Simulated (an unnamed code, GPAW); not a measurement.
# Optical response of RbS3I (model structure), part 2 of 3

Wanted: where RbS3I (model structure) starts to absorb, how strongly, and its refractive index. The cell was made here by substitution or stacking, whether or not such a phase is known. It was built so: All K replaced by Rb and O replaced by S in the R3m structure of KIO3. The cell is first relaxed with the unnamed code.

GPAW 26.7.0; DFT, RPBE, plane-wave PAW (GPAW data sets), scalar-relativistic, RPA, optical limit.

So far: Set-up; Relaxation.

**3. Ground state**

The self-consistent density comes first; it also tells whether there is a gap, which decides the occupations and the need for a Drude term.

This step: DFT, RPBE, plane-wave PAW (GPAW data sets), scalar-relativistic, ground state (GPAW 26.7.0).

gs.py reads:

```python
from ase import Atoms
from ase.dft.bandgap import bandgap
from gpaw import GPAW, PW, FermiDirac

atoms = Atoms(['I', 'Rb', 'S', 'S', 'S'],
              cell=[[3.78079118, 2.18284081, 4.23731599],
                    [-3.78079118, 2.18284081, 4.23731599],
                    [0.00000000, -4.36568161, 4.23731599]],
              scaled_positions=[[0.47938464, 0.47938464, 0.47938464],
                                [0.98753239, 0.98753239, 0.98753239],
                                [0.08000068, 0.57899114, 0.57899114],
                                [0.57899114, 0.57899114, 0.08000068],
                                [0.57899114, 0.08000068, 0.57899114]],
              pbc=[True, True, True])
atoms.calc = GPAW(mode=PW(500), xc='RPBE', kpts={'size': (4, 4, 4), 'gamma': True},
                  occupations=FermiDirac(0.05), maxiter=150, txt='gs.txt')
print('energy (eV)', atoms.get_potential_energy())
print('Fermi level (eV)', atoms.calc.get_fermi_level())
print('valence electrons', atoms.calc.get_number_of_electrons())
print('gap (eV)', bandgap(atoms.calc, output=None)[0])
print('direct gap (eV)', bandgap(atoms.calc, direct=True, output=None)[0])
atoms.calc.write('gs.gpw')
```

On the command line:

```sh
$ OMP_NUM_THREADS=1 python gs.py
```

Numbers of over 12 decimals in the logs are rounded to 6 here.

What it wrote:

```text
__  _  _
 | _ |_)|_||  |
 |__||  | ||/\| - 26.7.0

Versions:
  Python: 3.12.14
  ASE:    3.29.0
  Numpy:  2.5.5
  Scipy:  1.18.1
  Libxc:  7.0.0

Input parameters:
  mode=PW(ecut=500.0),
  kpts=MonkhorstPack(size=(4, 4, 4), gamma=True),
  maxiter=150,
  occupations=Occupations(name='fermi-dirac', width=0.05, fixmagmom=False),
  xc=XC(name='RPBE')

Diagonalizing LCAO Hamiltonian
Converting LCAO to pw mode

            Rb

            IS
       S        S

Atoms  # Å, Bohr magnetons
|   | symbol |         x |         y |         z |    initial magnetic moments |
| 0 |      I | -0.000000 |  0.000000 |  6.093913 | ( 0.0000,  0.0000,  0.0000) |
| 1 |     Rb |  0.000000 |  0.000000 | 12.553460 | ( 0.0000,  0.0000,  0.0000) |
| 2 |      S | -1.886579 | -1.089217 |  5.245725 | ( 0.0000,  0.0000,  0.0000) |
| 3 |      S |  0.000000 |  2.178433 |  5.245725 | ( 0.0000,  0.0000,  0.0000) |
| 4 |      S |  1.886579 | -1.089217 |  5.245725 | ( 0.0000,  0.0000,  0.0000) |

Unit cell  # Å
| periodic |         x |         y |        z |  lengths |    angles |
|      yes |  3.780791 |  2.182841 | 4.237316 | 6.083915 | 76.842807 |
|      yes | -3.780791 |  2.182841 | 4.237316 | 6.083915 | 76.842807 |
|      yes |  0.000000 | -4.365682 | 4.237316 | 6.083915 | 76.842807 |

Number of symmetries: 2
Symmetry operations  # r_c * U_cc + t_c -> r_c
|   | kind |            matrix            |
| 0 |  E   |  1, 0, 0,  0, 1, 0,  0, 0, 1 |
| 1 |  σ   |  0, 1, 0,  1, 0, 0,  0, 0, 1 |

BZ-sampling:
  Number of BZ points: 64
  Number of IBZ points: 24

  Monkhorst-Pack size: [4, 4, 4]
  Monkhorst-Pack shift: [0.125, 0.125, 0.125]

K-points  # in reciprocal-cell coordinates
|     |                                coordinates |     weight |
|   0 | (  0.00000000,   0.00000000,   0.00000000) | 0.01562500 |
|   1 | (  0.00000000,   0.00000000,   0.25000000) | 0.03125000 |
|   2 | (  0.00000000,   0.00000000,   0.50000000) | 0.01562500 |
|   3 | (  0.25000000,  -0.25000000,   0.00000000) | 0.03125000 |
|   4 | (  0.25000000,  -0.25000000,   0.25000000) | 0.06250000 |
|   5 | (  0.25000000,  -0.25000000,   0.50000000) | 0.03125000 |
|   6 | (  0.25000000,   0.00000000,  -0.25000000) | 0.06250000 |
|   7 | (  0.25000000,   0.00000000,   0.00000000) | 0.06250000 |
|   8 | (  0.25000000,   0.00000000,   0.25000000) | 0.06250000 |
|   9 | (  0.25000000,   0.00000000,   0.50000000) | 0.06250000 |
| ... |                                            |            |
|  23 | (  0.50000000,   0.50000000,   0.50000000) | 0.01562500 |

Plane wave coefficients: 5350
Cutoff: 500.0 eV

Spin-components: 1 (collinear spins)
Bands:           21
Projectors:      25
Spin-degeneracy: 2
Datatype:        complex128

Parallelization:
  kpt:    1
  domain: 1
  band:   1

Density:
  Valence electrons: 34.0
  Components: 1
  Grid points: [32 32 32]
  Charge: 0.0  # |e|

Potential:
  Grid points: [32 32 32]

species:
  I:
    name:    Iodine
    id:
    Z:       53.0
    valence: 7
    core:    46
    charge:  0.0  # [|e|]
    compensation charges:
      type: gauss
      rc: 0.37  # [Å]
      lmax: 2
    cutoffs:
      filter: 2.06  # [Å]
      core: 2.90  # [Å]
    projectors
    | kind |    occ | energy [eV] | rcut [Å] |
    |   5s |  2.000 |     -17.323 |    1.164 |
    |   5p |  5.000 |      -7.053 |    1.164 |
    |    s |        |       9.889 |    1.164 |
    |    p |        |      20.158 |    1.164 |
    |    d |        |       0.000 |    1.164 |

    Using partial waves for I as LCAO basis

  Rb:
    name:    Rubidium
    id:
    Z:       37.0
    valence: 9
    core:    28
    charge:  0.0  # [|e|]
    compensation charges:
      type: gauss
      rc: 0.38  # [Å]
      lmax: 2
    cutoffs:
      filter: 2.43  # [Å]
      core: 1.99  # [Å]
    projectors
    | kind |    occ | energy [eV] | rcut [Å] |
    |   4s |  2.000 |     -31.890 |    1.376 |
    |   5s |  1.000 |      -2.175 |    1.376 |
    |   4p |  6.000 |     -15.988 |    1.270 |
    |    p |        |      11.223 |    1.270 |
    |    d |        |       0.000 |    1.217 |

    Using partial waves for Rb as LCAO basis

  S:
    name:    Sulfur
    id:
    Z:       16.0
    valence: 6
    core:    10
    charge:  0.0  # [|e|]
    compensation charges:
      type: gauss
      rc: 0.24  # [Å]
      lmax: 2
    cutoffs:
      filter: 1.77  # [Å]
      core: 1.66  # [Å]
    projectors
    | kind |    occ | energy [eV] | rcut [Å] |
    |   3s |  2.000 |     -17.247 |    0.974 |
    |   3p |  4.000 |      -6.991 |    0.979 |
    |    s |        |       9.964 |    0.974 |
    |    p |        |      20.220 |    0.979 |
    |    d |        |       0.000 |    0.900 |

    Using partial waves for S as LCAO basis

Reference energy: -307244.612522  # eV

eigensolver:
  PPCG
  Converge bands: occupied
  niter=2

density mixing:
  MSR1-Mixer
  Pratt-step length: 0.05
  Maximum mixing coefficient: 0.75
  Old densities: 10
  SVD Regularization: 0.005
  Good broyden scale: 1.0
  Trust region scale: 1.0
  Backstep threshold: 4.0
  History deletion threshold: 6.0
  Fourier metric: weight=20.0, sigma=0.015

occupation numbers:
  Fermi-Dirac:
    width: 0.0500  # eV

poisson solver:
  ecut: 4000.0  # eV

xc functional:
  name: RPBE with 2 nearest neighbor stencil

convergence criteria:
- Maximum [total energy] change in last 3 cyles: 0.0005 eV / valence electron
- Maximum integral of absolute [dens]ity change: 0.0001 electrons / valence electron
- Maximum integral of absolute [eigenst]ate change: 4e-08 eV^2 / valence electron
maximum number of iterations: 150

SCF iterations
|iter     |      energy | eigst |  dens |
|iter:   1||  -15.774633 | -0.38 |       |
|iter:   2||  -15.117186 | -1.83 | -0.90 |
|iter:   3||  -13.334610 | -1.39 | -0.95 |
|iter:   4||  -13.315437 | -2.60 | -1.46 |
|iter:   5||  -13.317503 | -3.56 | -1.84 |
|iter:   6||  -13.317961c| -4.70 | -2.56 |
|iter:   7||  -13.317999c| -5.87 | -3.23 |
|iter:   8||  -13.318005c| -6.78 | -3.79 |
|iter:   9||  -13.318005c| -7.72c| -4.36c|

Converged in 9 steps
Energy contributions relative to reference atoms: (reference = -307244.612522)

Energy contributions:
  Kinetic:          11.698776
  Coulomb:          -9.949769
  Zero:              0.244373
  External:          0.000000
  Xc:              -15.311384
  Entropy:          -0.000002
  Spinorbit:         0.000000
  ----------------------------
  Free energy:     -13.318006
  Extrapolated:    -13.318005

dipole moment: (0.000000, 0.000000, 27.293904)  # |e|*Ang

Fermi level: 1.194
Eigenvalues  # (at kpt = [0.000, 0.000, 0.000])
| band index |      eig [eV] | occ [0-2] |
|          0 |       -25.283 |     2.000 |
|        ... |               |           |
|          9 |        -4.228 |     2.000 |
|         10 |        -3.916 |     2.000 |
|         11 |        -0.432 |     2.000 |
|         12 |        -0.432 |     2.000 |
|         13 |        -0.037 |     2.000 |
|         14 |         0.092 |     2.000 |
|         15 |         0.092 |     2.000 |
|         16 |         0.563 |     2.000 |
|         17 |         2.127 |     0.000 |
|         18 |         3.651 |     0.000 |
|         19 |         3.651 |     0.000 |
|         20 |         4.631 |     0.000 |

Gap: 1.020 eV
Transition (v -> c):
  (s=0, k=23, n=16, [0.50, 0.50, 0.50]) -> (s=0, k=23, n=17, [0.50, 0.50, 0.50])
No difference between direct/indirect transitions

--- standard output ---
energy (eV) -13.318005
Fermi level (eV) 1.193647
valence electrons 34.0
gap (eV) 1.019798
direct gap (eV) 1.019798
```

Read-outs, printed or worked out from the files:

| Item | Value |
| --- | --- |
| energy | -13.32 eV |
| Fermi energy | 1.194 eV |
| gap on the k-mesh | 1.020 eV |
| direct gap on the mesh | 1.020 eV |
| electrons | 34 |

There is a gap, 1.02 eV on this mesh (points off the mesh can give less), so no carriers' term is needed.

**4. Bands for the response**

At the fixed density, many empty bands are solved on the mesh of the response, since the spectrum sums over them.

This step: DFT, RPBE, plane-wave PAW (GPAW data sets), scalar-relativistic, bands at fixed density (GPAW 26.7.0).

nscf.py reads:

```python
from ase.dft.bandgap import bandgap
from gpaw import GPAW, FermiDirac

calc = GPAW('gs.gpw').fixed_density(kpts={'size': (6, 6, 6), 'gamma': True}, nbands=89, convergence={'bands': 83},
                                    occupations=FermiDirac(0.001), txt='nscf.txt')
print('gap (eV)', bandgap(calc, output=None)[0])
print('direct gap (eV)', bandgap(calc, direct=True, output=None)[0])
print('top band over the Fermi level (eV)', min(calc.get_eigenvalues(kpt=k)[82] for k in range(len(calc.get_ibz_k_points()))) - calc.get_fermi_level())
calc.write('full.gpw', mode='all')
```

On the command line:

```sh
$ OMP_NUM_THREADS=1 python nscf.py
```

What it wrote:

```text
Diagonalizing LCAO Hamiltonian
Converting LCAO to pw mode
convergence criteria:
- Maximum integral of absolute [eigenst]ate change: 4e-08 eV^2 / valence electron
maximum number of iterations: 150

SCF iterations
|iter     |      energy | eigst |  dens |
|iter:   1||             | +3.77 |       |
|iter:   2||             | +2.50 |       |
|iter:   3||             | +1.55 |       |
|iter:   4||             | +0.60 |       |
|iter:   5||             | -0.24 |       |
|iter:   6||             | -0.92 |       |
|iter:   7||             | -1.58 |       |
|iter:   8||             | -2.11 |       |
|iter:   9||             | -2.72 |       |
|iter:  10||             | -3.23 |       |
|iter:  11||             | -3.84 |       |
|iter:  12||             | -4.38 |       |
|iter:  13||             | -4.98 |       |
|iter:  14||             | -5.53 |       |
|iter:  15||             | -6.12 |       |
|iter:  16||             | -6.63 |       |
|iter:  17||             | -6.97 |       |
|iter:  18||             | -7.33 |       |
|iter:  19||             | -7.62c|       |
SCF steps: 19
  __  _  _
 | _ |_)|_||  |
 |__||  | ||/\| - 26.7.0

Versions:
  Python: 3.12.14
  ASE:    3.29.0
  Numpy:  2.5.5
  Scipy:  1.18.1
  Libxc:  7.0.0

Input parameters:
  mode=PW(ecut=500.0),
  convergence={'bands': 83},
  gpts=array([32, 32, 32]),
  kpts=MonkhorstPack(size=(6, 6, 6), gamma=True),
  maxiter=150,
  nbands=89,
  occupations=Occupations(name='fermi-dirac', width=0.001, fixmagmom=False),
  parallel={},
  xc=XC(name='RPBE')

--- standard output ---
gap (eV) 1.019798
direct gap (eV) 1.019798
top band over the Fermi level (eV) 23.677439
```

(Continued in part 3 of 3.)

[Machine, clock and banner lines and Python warnings are left out of the logs.]

[Logs are printed without paths, hosts, clocks, repeated set-up lines and the standing remarks that a program may print on its own settings, such as how far it seeks lower states.]

[Hosts, paths, dates, database ids (printed as entryN), source tags and the programs' standing remarks are cut or masked in the printed files.]
